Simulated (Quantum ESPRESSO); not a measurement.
# Near-edge structure at the Zn K edge of DyZn (P4/mmm), part 2 of 2

Aim: the near-edge shape at the Zn K edge of DyZn (P4/mmm), and what the core hole does to it.

Quantum ESPRESSO 7.5; X-ray absorption near-edge structure, plane-wave PAW LDA, one-electron final states by a Lanczos continued fraction.

So far. Step 9 (Spectrum with XCH, other settings, Zn atom 2): The first core-hole run, which has the sound setting, is the one that is kept. Step 11 (Spectrum with FCH, Zn atom 2): The scaled spectrum changes by 1 % r.m.s. The highest intensity below 24 eV goes from 8.6 eV (1.56) to 8.7 eV (1.56).

**13. Cell with XCH, Zn atom 2**

A smaller cell brings the holes closer; here they are 3.5 Å apart.

Changed against the first core-hole run: supercell atoms from 8 to 2.

The input, scf.in:

```
&control
   calculation='scf', prefix='x', pseudo_dir='../pp', outdir='tmp', tprnfor=.true.
/
&system
   ibrav=0, nat=2, ntyp=2, nbnd=16
   ecutwfc=62, ecutrho=410
   occupations='smearing', smearing='mv', degauss=0.015
/
&electrons
   conv_thr=2.0e-08, electron_maxstep=120
   mixing_beta=0.5
/
ATOMIC_SPECIES
Dy 1.0 Dy.lda-spdn-kjpaw.UPF
Zn0 1.0 Zn.lda-dn-kjpaw-1sch.UPF
CELL_PARAMETERS angstrom
  0.00000000 0.00000000 3.54500000
  3.56800000 0.00000000 0.00000000
  0.00000000 3.56800000 0.00000000
ATOMIC_POSITIONS crystal
Dy   0.00000000 0.00000000 0.00000000
Zn0  0.50000000 0.50000000 0.50000000
K_POINTS automatic
7 7 7 0 0 0
```

Started as:

```sh
$ OMP_NUM_THREADS=1 mpirun --oversubscribe --bind-to none -np 4 pw.x -nk 4 -in scf.in > scf.out
```

It took 4.3 s on 4 MPI ranks of AMD EPYC 9R45, shared host; peak memory 0.11 GiB; 16 s of CPU time.

**14. Spectrum with XCH, Zn atom 2**

Changed against the first core-hole run: supercell atoms from 8 to 2.

The input, xspectra.in:

```
&input_xspectra
   calculation='xanes_dipole', edge='K'
   prefix='x', outdir='tmp', xiabs=2, xe0=11.2724
   xonly_plot=.false., x_save_file='xanes.sav'
   xniter=3000, xcheck_conv=20, xerror=0.005
   xcoordcrys=.false., xepsilon(1)=1, xepsilon(2)=0, xepsilon(3)=0
/
&plot
   xnepoint=413, xemin=-10, xemax=45, terminator=.true., cut_occ_states=.true.
   xgamma=0.4
/
&pseudos
   filecore='../Zn.wfc'
/
&cut_occ
   cut_desmooth=0.1, cut_stepl=0.05, cut_stepu=0.05, cut_ierror=1e-5
/
7 7 7 0 0 0
```

Started as:

```sh
$ OMP_NUM_THREADS=1 mpirun --oversubscribe --bind-to none -np 4 xspectra.x -nk 4 -in xspectra.in > xspectra.out
```

The job ended after 25 s (4 MPI ranks; peak memory 0.09 GiB).

These settings depart from the first run's and aren't meant as converged.

Against the first run the r.m.s. difference is 8 %. The highest intensity below 24 eV goes from 8.6 eV (1.56) to 8.3 eV (1.41).

| E (eV) | first run | this run |
| --- | --- | --- |
| -2.0 | 0.11 | 0.14 |
| -0.5 | 0.25 | 0.36 |
| 1.0 | 0.65 | 0.90 |
| 2.5 | 0.73 | 0.67 |
| 4.0 | 0.61 | 0.61 |
| 5.5 | 0.92 | 0.93 |
| 7.0 | 1.21 | 1.30 |
| 8.5 | 1.55 | 1.41 |
| 10.0 | 1.31 | 1.26 |
| 11.5 | 1.09 | 1.03 |
| 13.0 | 1.00 | 1.03 |
| 14.5 | 0.97 | 0.97 |
| 16.0 | 0.97 | 0.94 |
| 17.5 | 0.99 | 1.02 |
| 19.0 | 1.11 | 1.08 |
| 20.5 | 1.15 | 1.08 |
| 22.0 | 1.16 | 1.10 |
| 23.5 | 1.11 | 1.03 |
| 25.0 | 1.05 | 1.01 |
| 26.5 | 1.03 | 0.99 |
| 28.0 | 1.03 | 1.04 |
| 29.5 | 1.07 | 1.06 |
| 31.0 | 1.13 | 1.08 |

**15. What the core hole does**

Both curves are counted from their own zero, so only the shift of weight within the empty states shows.

| E (eV) | no hole | XCH |
| --- | --- | --- |
| -2.0 | 0.11 | 0.11 |
| -1.0 | 0.17 | 0.18 |
| 0.0 | 0.35 | 0.36 |
| 1.0 | 0.57 | 0.65 |
| 2.0 | 0.74 | 0.78 |
| 3.0 | 0.62 | 0.65 |
| 4.0 | 0.55 | 0.61 |
| 5.0 | 0.66 | 0.78 |
| 6.0 | 0.82 | 1.05 |
| 7.0 | 0.98 | 1.21 |
| 8.0 | 1.25 | 1.48 |
| 9.0 | 1.44 | 1.52 |
| 10.0 | 1.39 | 1.31 |
| 11.0 | 1.34 | 1.16 |
| 12.0 | 1.24 | 1.04 |
| 13.0 | 1.11 | 1.00 |
| 14.0 | 1.12 | 0.98 |
| 15.0 | 1.12 | 0.96 |
| 16.0 | 1.05 | 0.97 |
| 17.0 | 1.02 | 0.98 |
| 18.0 | 1.06 | 1.01 |
| 19.0 | 1.14 | 1.11 |
| 20.0 | 1.22 | 1.16 |
| 21.0 | 1.26 | 1.15 |
| 22.0 | 1.29 | 1.16 |
| 23.0 | 1.30 | 1.14 |
| 24.0 | 1.27 | 1.08 |
| 25.0 | 1.23 | 1.05 |
| 26.0 | 1.20 | 1.04 |
| 27.0 | 1.19 | 1.02 |
| 28.0 | 1.20 | 1.03 |
| 29.0 | 1.21 | 1.06 |
| 30.0 | 1.21 | 1.09 |
| 31.0 | 1.22 | 1.13 |
| 32.0 | 1.25 | 1.12 |

With each curve scaled to its own mean, the area from −2 to 6 eV with the hole is 4.6 against 4.1, and the centre of weight from −1 to 20 eV moves by -0.4 eV (first and strongest maxima below 20 eV: 2.0 eV (0.74) and 9.2 eV (1.45) without the hole, 1.7 eV (0.79) and 8.6 eV (1.56) with it), a small effect on these measures.

**16. Runs not followed above**

These runs aren't followed: redraws of a spectrum that repeat one shown, runs with a planted fault or a state judged unsound, or a program's part that gave no sound spectrum.

| program | step | status | elapsed |
| --- | --- | --- | --- |
| Quantum ESPRESSO | no core hole, redrawn | converged | 5.5 s |
| Quantum ESPRESSO | spectrum with XCH, redrawn | converged | 3.4 s |
| Quantum ESPRESSO | spectrum with XCH, other settings | converged | 89 s |

**17. What came out**

| Item | Value |
| --- | --- |
| absorber and edge | Zn K, atom 2 of the ground-state input (counted from 1) |
| surroundings | 8 Dy at 3.08 Å, 2 Zn at 3.54 Å and 4 Zn at 3.57 Å (cube and octahedron, as in bcc, site symmetry 4/mmm) |
| highest intensity below 24 eV | 8.6 eV above the zero, height 1.56 |
| photon energy of the zero, with the added terms | 9645.4 eV (raw 9676.2 eV; LDA puts this hole about 19 eV below PBE, itself good to a few eV) |

The Zn K edge of atom 2, with 8 Dy at 3.08 Å, 2 Zn at 3.54 Å and 4 Zn at 3.57 Å (cube and octahedron, as in bcc, site symmetry 4/mmm), has its highest intensity of the first 24 eV at 8.6 eV above the zero, near 9654 eV in photon energy (LDA puts this hole about 19 eV below PBE, itself good to a few eV), 1.6 times the mean level of the first 20 eV (Lorentzian half width 0.83 eV up to 4 eV, rising linearly to 1.75 eV at 25 eV (not a setting of the program: the run's 0.4 eV curve was folded afterwards with a further Lorentzian)). With each curve scaled to its own mean, the area from −2 to 6 eV with the hole is 4.6 against 4.1, and the centre of weight from −1 to 20 eV moves by -0.4 eV (first and strongest maxima below 20 eV: 2.0 eV (0.74) and 9.2 eV (1.45) without the hole, 1.7 eV (0.79) and 8.6 eV (1.56) with it), a small effect on these measures. The quadrupole part peaks at 18.0 eV with 0.2 % of the dipole spectrum's mean level. Changing the core hole to FCH alters the shape by 1 % r.m.s., so the result is insensitive to this choice. A cell with holes 3.5 Å apart changes the curve by 8 % r.m.s. (6 % after the best shift). The strongest dipole feature below the main edge lies at 1.7 eV (height 0.79); the site has an inversion centre, so it comes from p states mixed with the neighbours' empty states, not from local p–d mixing. The run has no spin polarisation, although Dy can carry a moment. Lanthanide 4f electrons are frozen in the core. The holes are only 6.2 Å apart, so the shape is probably not converged with cell size; no larger cell was run here. The structure is a published determination, not relaxed.

[Logs are printed without paths, hosts, clocks, repeated set-up lines and the standing remarks that a program may print on its own settings, such as how far it seeks lower states.]

[Hosts, paths, dates, database ids (printed as entryN), source tags and the programs' standing remarks are cut or masked in the printed files.]

[Lists of maxima count a maximum above −3 eV only where it reaches 4 % of the highest in the window and stands out from its surroundings by 2 % of it (1.5 % where it reaches 55 %); shoulders and weaker maxima are passed over, and of the rest the first, up to two pre-edge ones and the few strongest are named.]
